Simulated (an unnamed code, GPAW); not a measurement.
# TaCuP2 (model structure): convergence and level of theory in optics

Settings are changed, step by step, from a base run on TaCuP2 (model structure). The structure is a model built here, which may or may not match a known phase. It was built so: All N replaced by P in the R-3m structure of TaCuN2. The cell is first relaxed with the unnamed code.

Calculated with GPAW 26.7.0; DFT, PBE, plane-wave PAW (GPAW data sets), scalar-relativistic, RPA, optical limit.

## 1. Set-up

The structure is trigonal, space group R-3m (No. 166). The conventional cell has a = 3.594 Å, b = 3.594 Å, c = 19.983 Å, α = 90.00°, β = 90.00°, γ = 120.00°. Nearest to Ta lie 6 P at 2.28 Å. Nearest to Cu lie 2 P at 2.38 Å. Nearest to P lie 3 Ta at 2.28 Å and 1 Cu at 2.38 Å. All N replaced by P in the R-3m structure of TaCuN2. Farther neighbours are not listed.

## 2. Relaxation

The structure was built or cut out here, so it is relaxed before any spectrum is computed.

This step: DFT, PBE, plane-wave PAW, default files, scalar-relativistic, relaxation (unnamed code).

File input.yaml:

```yaml
crystal:
  lattice:
    - [1.7968432415, 1.0374079292, 6.6610018]
    - [-1.7968432415, 1.0374079292, 6.6610018]
    - [0.0, -2.0748158583, 6.6610018]
  atoms:
    - { symbol: Ta, position: [0.5, 0.5, 0.5] }
    - { symbol: Cu, position: [0.0, 0.0, 0.0] }
    - { symbol: P, position: [0.881, 0.881, 0.881] }
    - { symbol: P, position: [0.119, 0.119, 0.119] }
kpoints:
  mp_grid: { grid: [7, 7, 7] }
scf:
  occupations: { method: fermi_dirac, width: 0.05 }
hamiltonian:
  xc: pbe
output:
  forces: true
  stress: true
relax:
  f_tol: 0.02
  max_steps: 50
  cell: {}
```

Launch:

```sh
$ dft run input.yaml --threads 1 --pin off --max-ram 4096MiB --backend cpu --events-out ev --progress --plain --runs-dir out
```

Numbers of over 12 decimals in the logs are rounded to 6 here.

Output:

```text
[...]
F+E_penalty+E_count = -18069.74407423 eV   max|allowed force component| = 1.085e-5 eV/Å   (the final SCF, on the basis selected at the relaxed cell)
  cell:  # Å, volume = 70.1330 Å³
    - [1.607793, 0.928260, 7.831981]
    - [-1.607793, 0.928260, 7.831981]
    - [0, -1.856520, 7.831981]
  atoms:
    - { symbol: Ta, position: [0.5, 0.5, 0.5] }
    - { symbol: Cu, position: [0, 0, 0] }
    - { symbol: P, position: [0.905828, 0.905828, 0.905828] }
    - { symbol: P, position: [0.094172, 0.094172, 0.094172] }
[key lines of the parts left out:]
SCF converged after 9 iterations
Free energy (F): -18069.744074 eV
Fermi energy:    11.402378 eV
P = ⅓ Tr σ = -0.0015 GPa (-0.015 kbar)
```

Run time: 66 s. Hardware: 1 thread of Arm Neoverse V1, shared host; peak memory 0.4 GiB.

Step by step:

| step | energy less that of the first step (eV) | largest force component (eV/Å) | pressure (GPa) | volume (Å³) |
| --- | --- | --- | --- | --- |
| 1 | 0.0000 | 7.3471 | 30.61 | 74.50 |
| 2 | -2.7931 | 3.3359 | 8.21 | 80.70 |
| 3 | -3.6450 | 0.0569 | 0.10 | 80.79 |
| 4 | -3.7179 | 0.0036 | -1.81 | 81.23 |
| 5 | -3.9490 | 0.5046 | -4.46 | 77.75 |
| 6 | -4.1160 | 0.3234 | -3.03 | 72.21 |
| 7 | -4.1337 | 0.1915 | 0.78 | 70.21 |
| 8 | -4.1349 | 0.0995 | 0.14 | 69.57 |
| 9 | -4.1371 | 0.0045 | 0.05 | 70.12 |
| 10 | -4.1371 | 0.0007 | 0.00 | 70.12 |
| 11* | -4.1545 | 0.0015 | 0.36 | 70.12 |
| 12 | -4.1552 | 0.0040 | 0.02 | 70.14 |
| 13 | -4.1552 | 0.0000 | 0.00 | 70.13 |
| 14* | -4.1553 | 0.0000 | 0.00 | 70.13 |

Relaxation steps marked * repeat the geometry before them on a plane-wave basis chosen anew for their cell, so energy and pressure can jump there.

Forces are held to the 12 operations that the run works with; a distortion that breaks them can't arise in this run.

| cell as run | before | after | change |
| --- | --- | --- | --- |
| a (Å) | 6.977 | 8.049 | +15.4 % |
| b (Å) | 6.977 | 8.049 | +15.4 % |
| c (Å) | 6.977 | 8.049 | +15.4 % |
| α (°) | 29.85 | 23.04 | -22.8 % |
| β (°) | 29.85 | 23.04 | -22.8 % |
| γ (°) | 29.85 | 23.04 | -22.8 % |
| volume (Å³/atom) | 18.62 | 17.53 | -5.9 % |

The atoms that moved most (Å, as changes of fractional coordinates times the final cell):

| atom | dx | dy | dz | length |
| --- | --- | --- | --- | --- |
| P3 | 0.000 | 0.000 | 0.583 | 0.583 |
| P4 | 0.000 | 0.000 | -0.583 | 0.583 |

Final coordinates:

```xyz
4
Lattice="1.6078 0.9283 7.8320 -1.6078 0.9283 7.8320 0.0000 -1.8565 7.8320" Properties=species:S:1:pos:R:3 pbc="T T T"
Ta    0.0000    0.0000   11.7480
Cu    0.0000    0.0000    0.0000
P     0.0000    0.0000   21.2833
P     0.0000    0.0000    2.2127
```

The relaxation ends with a largest force component of 1.1e-5 eV/Å and a pressure of 0.00 GPa.

## 3. Ground state

The self-consistent density comes first; it also tells whether there is a gap, which decides the occupations and the need for a Drude term.

This step: DFT, PBE, plane-wave PAW (GPAW data sets), scalar-relativistic, ground state (GPAW 26.7.0).

File gs.py:

```python
from ase import Atoms
from ase.dft.bandgap import bandgap
from gpaw import GPAW, PW, FermiDirac

atoms = Atoms(['Ta', 'Cu', 'P', 'P'],
              cell=[[1.607793327098, 0.928259910201, 7.831980853900],
                    [-1.607793327098, 0.928259910201, 7.831980853900],
                    [0.000000000000, -1.856519820402, 7.831980853900]],
              scaled_positions=[[0.500000000000, 0.500000000000, 0.500000000000],
                                [0.000000000000, 0.000000000000, 0.000000000000],
                                [0.905827552900, 0.905827552900, 0.905827552900],
                                [0.094172447100, 0.094172447100, 0.094172447100]],
              pbc=[True, True, True])
atoms.calc = GPAW(mode=PW(500), xc='PBE', kpts={'size': (8, 8, 8), 'gamma': True},
                  occupations=FermiDirac(0.05), maxiter=150, txt='gs.txt')
print('energy (eV)', atoms.get_potential_energy())
print('Fermi level (eV)', atoms.calc.get_fermi_level())
print('valence electrons', atoms.calc.get_number_of_electrons())
print('gap (eV)', bandgap(atoms.calc, output=None)[0])
print('direct gap (eV)', bandgap(atoms.calc, direct=True, output=None)[0])
atoms.calc.write('gs.gpw')
```

Launch:

```sh
$ OMP_NUM_THREADS=1 python gs.py
```

Output:

```text
__  _  _
 | _ |_)|_||  |
 |__||  | ||/\| - 26.7.0

Versions:
  Python: 3.12.14
  ASE:    3.29.0
  Numpy:  2.5.5
  Scipy:  1.18.1
  Libxc:  7.0.0

Input parameters:
  mode=PW(ecut=500.0),
  kpts=MonkhorstPack(size=(8, 8, 8), gamma=True),
  maxiter=150,
  occupations=Occupations(name='fermi-dirac', width=0.05, fixmagmom=False),
  xc=XC(name='PBE')

Diagonalizing LCAO Hamiltonian
Converting LCAO to pw mode

       P

[...]
| band index |      eig [eV] | occ [0-2] |
|          0 |       -59.990 |     2.000 |
|        ... |               |           |
|          8 |         5.008 |     2.000 |
|          9 |         5.008 |     2.000 |
[...]
|         23 |        13.989 |     0.000 |
|         24 |        16.828 |     0.000 |

No gap
No difference between direct/indirect transitions

--- standard output ---
energy (eV) -25.158726
Fermi level (eV) 7.617752
valence electrons 34.0
gap (eV) 0.0
direct gap (eV) 0.0
[key lines of the parts left out:]
Converged in 13 steps
Free energy:     -25.164521
dipole moment: (0.000000, -0.000000, -50.990864)  # |e|*Ang
```

Read-outs, printed or worked out from the files:

* energy: -25.16 eV
* Fermi energy: 7.618 eV
* electrons: 34

There are states at the Fermi level within the smearing, so the occupations stay smeared and the carriers get a Drude term.

## 4. Bands for the response

At the fixed density, many empty bands are solved on the mesh of the response, since the spectrum sums over them.

This step: DFT, PBE, plane-wave PAW (GPAW data sets), scalar-relativistic, bands at fixed density (GPAW 26.7.0).

File nscf.py:

```python
from ase.dft.bandgap import bandgap
from gpaw import GPAW, FermiDirac

calc = GPAW('gs.gpw').fixed_density(kpts={'size': (11, 11, 11), 'gamma': True}, nbands=58, convergence={'bands': 52},
                                    occupations=FermiDirac(0.05), txt='nscf.txt')
print('gap (eV)', bandgap(calc, output=None)[0])
print('direct gap (eV)', bandgap(calc, direct=True, output=None)[0])
print('top band over the Fermi level (eV)', min(calc.get_eigenvalues(kpt=k)[51] for k in range(len(calc.get_ibz_k_points()))) - calc.get_fermi_level())
calc.write('full.gpw', mode='all')
```

Launch:

```sh
$ OMP_NUM_THREADS=1 python nscf.py
```

Output:

```text
Diagonalizing LCAO Hamiltonian
Converting LCAO to pw mode
convergence criteria:
- Maximum integral of absolute [eigenst]ate change: 4e-08 eV^2 / valence electron
maximum number of iterations: 150

SCF iterations
|iter     |      energy | eigst |  dens |
|iter:   1||             | +3.34 |       |
|iter:   2||             | +2.14 |       |
|iter:   3||             | +1.06 |       |
[...]
|iter:  11||             | -6.55 |       |
|iter:  12||             | -7.27 |       |
|iter:  13||             | -7.77c|       |
SCF steps: 13
  __  _  _
 | _ |_)|_||  |
 |__||  | ||/\| - 26.7.0

Versions:
  Python: 3.12.14
  ASE:    3.29.0
  Numpy:  2.5.5
  Scipy:  1.18.1
  Libxc:  7.0.0

Input parameters:
  mode=PW(ecut=500.0),
  convergence={'bands': 52},
  gpts=array([42, 42, 42]),
  kpts=MonkhorstPack(size=(11, 11, 11), gamma=True),
  maxiter=150,
  nbands=58,
  occupations=Occupations(name='fermi-dirac', width=0.05, fixmagmom=False),
  parallel={},
  xc=XC(name='PBE')

--- standard output ---
gap (eV) 0.0
direct gap (eV) 0.0
top band over the Fermi level (eV) 27.062620
```

## 5. Dielectric function, RPA

Transitions between filled and empty bands, summed over the zone, give the optical response, so mesh, band count and broadening shape it.

The induced potential is part of this response.

This step: DFT, PBE, plane-wave PAW (GPAW data sets), scalar-relativistic, RPA, optical limit (GPAW 26.7.0).

File df.py:

```python
from gpaw.response.df import DielectricFunction

df = DielectricFunction('full.gpw', frequencies={'type': 'nonlinear', 'domega0': 0.03, 'omega2': 8},
                        ecut=60,
                        eta=0.1,
                        nbands=52,
                        rate=0.1,
                        txt='df.txt')
for direction in ['x', 'z']:
    df.get_dielectric_function(xc='RPA', direction=direction, filename=f'df_{direction}.csv')
```

Launch:

```sh
$ OMP_NUM_THREADS=1 python df.py
```

Output:

```text
Using integrator: PointIntegrator
NonLinearFrequencyDescriptor(from 0.000 to 97.120 eV, 538 points)
Nonperiodic BCs:  [False False False]
Using integrator: PointIntegrator
NonLinearFrequencyDescriptor(from 0.000 to 97.120 eV, 538 points)
Nonperiodic BCs:  [False False False]
Using integrator: PointIntegrator

Calculating chi0 body with:
    Ground state adapter containing:
    Number of spins: 1
    Number of kpoints: 1331
    Number of irreducible kpoints: 146
    Number of completely occupied states: 15
    Number of partially occupied states: 18

[...]
Integral kind: spectral function wings

Calculating drude chi0 with:
    Number of frequency points:538
    Plasma frequency decay rate: 0.1 eV

    Ground state adapter containing:
    Number of spins: 1
    Number of kpoints: 1331
    Number of irreducible kpoints: 146
    Number of completely occupied states: 15
    Number of partially occupied states: 18

Symmetries of q_c:
    Direct symmetries (Uq -> q): 12
    Indirect symmetries (TUq -> q): 0
In total 12 allowed symmetries.

146 groups of equivalent kpoints. 89.030804% reduction.

Integral kind: intraband
Plasma frequency:
[[3.26-0.j 0.  -0.j 0.  +0.j]
 [0.  -0.j 3.26-0.j 0.  +0.j]
 [0.  +0.j 0.  +0.j 2.44+0.j]]
```

The Im ε has structure finer than the step of the table below, so its rows give means over 1 eV, whole bins alone (the curve runs from 0.305 to 21.9 eV). Peaks (eV: height): E ∥ x 1.5: 33.2; E ∥ z 3.0: 15.3.

Sum at mesh points, not converged in k. The Im ε by photon energy; means over each step:

| photon energy (eV) | E ∥ x | E ∥ z |
| --- | --- | --- |
| 1 | 24.0 | 7.00 |
| 2 | 22.3 | 10.2 |
| 3 | 12.9 | 13.6 |
| 4 | 8.25 | 12.1 |
| 5 | 7.40 | 8.39 |
| 6 | 6.36 | 8.63 |
| 7 | 4.41 | 7.72 |
| 8 | 4.34 | 6.04 |
| 9 | 3.70 | 3.73 |
| 10 | 2.29 | 2.41 |
| 11 | 1.87 | 1.64 |
| 12 | 1.55 | 1.40 |
| 13 | 1.35 | 1.13 |
| 14 | 1.14 | 0.924 |
| 15 | 0.898 | 0.638 |
| 16 | 0.725 | 0.581 |
| 17 | 0.630 | 0.550 |
| 18 | 0.551 | 0.552 |
| 19 | 0.419 | 0.463 |
| 20 | 0.347 | 0.325 |
| 21 | 0.328 | 0.261 |

## 6. ALDA kernel

The adiabatic LDA kernel adds short-range exchange and correlation to the response; in crystals it binds no excitons.

This step: DFT, PBE, plane-wave PAW (GPAW data sets), scalar-relativistic, linear-response TDDFT with the ALDA kernel, optical limit (GPAW 26.7.0).

Changes to df.py since step 5:

```diff
@@ -9,2 +9,2 @@
 for direction in ['x', 'z']:
-    df.get_dielectric_function(xc='RPA', direction=direction, filename=f'df_{direction}.csv')
+    df.get_dielectric_function(xc='ALDA', direction=direction, filename=f'df_{direction}.csv')
```

Launch:

```sh
$ OMP_NUM_THREADS=1 python df.py
```

Output:

```text
Using integrator: PointIntegrator
NonLinearFrequencyDescriptor(from 0.000 to 97.120 eV, 538 points)
Nonperiodic BCs:  [False False False]
Using integrator: PointIntegrator
NonLinearFrequencyDescriptor(from 0.000 to 97.120 eV, 538 points)
Nonperiodic BCs:  [False False False]
Using integrator: PointIntegrator

Calculating chi0 body with:
    Ground state adapter containing:
    Number of spins: 1
    Number of kpoints: 1331
    Number of irreducible kpoints: 146
    Number of completely occupied states: 15
    Number of partially occupied states: 18

[...]
Integral kind: spectral function wings

Calculating drude chi0 with:
    Number of frequency points:538
    Plasma frequency decay rate: 0.1 eV

    Ground state adapter containing:
    Number of spins: 1
    Number of kpoints: 1331
    Number of irreducible kpoints: 146
    Number of completely occupied states: 15
    Number of partially occupied states: 18

Symmetries of q_c:
    Direct symmetries (Uq -> q): 12
    Indirect symmetries (TUq -> q): 0
In total 12 allowed symmetries.

146 groups of equivalent kpoints. 89.030804% reduction.

Integral kind: intraband
Plasma frequency:
[[3.26-0.j 0.  -0.j 0.  +0.j]
 [0.  -0.j 3.26-0.j 0.  +0.j]
 [0.  +0.j 0.  +0.j 2.44+0.j]]
```

The Im ε, E ∥ x has structure finer than the step of the table below, so its rows give means over 1 eV, whole bins alone (the curve runs from 0.305 to 21.9 eV). Peaks (eV: height): base run 1.5: 33.2; ALDA kernel 1.5: 34.1.

The runs together, line E ∥ x. Im ε, E ∥ x against photon energy; means over each step:

| photon energy (eV) | base run | ALDA kernel |
| --- | --- | --- |
| 1 | 24.0 | 24.5 |
| 2 | 22.3 | 22.7 |
| 3 | 12.9 | 13.0 |
| 4 | 8.25 | 8.25 |
| 5 | 7.40 | 7.46 |
| 6 | 6.36 | 6.37 |
| 7 | 4.41 | 4.42 |
| 8 | 4.34 | 4.35 |
| 9 | 3.70 | 3.79 |
| 10 | 2.29 | 2.36 |
| 11 | 1.87 | 1.97 |
| 12 | 1.55 | 1.62 |
| 13 | 1.35 | 1.39 |
| 14 | 1.14 | 1.17 |
| 15 | 0.898 | 0.936 |
| 16 | 0.725 | 0.731 |
| 17 | 0.630 | 0.634 |
| 18 | 0.551 | 0.524 |
| 19 | 0.419 | 0.392 |
| 20 | 0.347 | 0.323 |
| 21 | 0.328 | 0.293 |

## 7. Results

The carriers' damping of 0.1 eV is typed, not computed; it shapes the response at the lowest energies. Spin-orbit coupling is left out although heavy atoms are present. In this version of GPAW the matrix elements of the optical limit are incomplete, which can lower ε − 1 by up to a tenth where first-row anions or d states rule, and shift it by more in d metals. GPAW's carrier term has the form −ωp²/(ω + i·rate)², which damps like twice the rate and fails at low energy, so the curves leave the lowest energies out. In the base run the sum runs over mesh points 0.21 Å⁻¹ apart with no interpolation, so peaks are partly noise of the mesh, and the Drude plasma energy, a sum over the Fermi surface, isn't converged.

[Machine, clock and banner lines and Python warnings are left out of the logs.]

[Logs are printed without paths, hosts, clocks, repeated set-up lines and the standing remarks that a program may print on its own settings, such as how far it seeks lower states.]

[Hosts, paths, dates, database ids (printed as entryN), source tags and the programs' standing remarks are cut or masked in the printed files.]
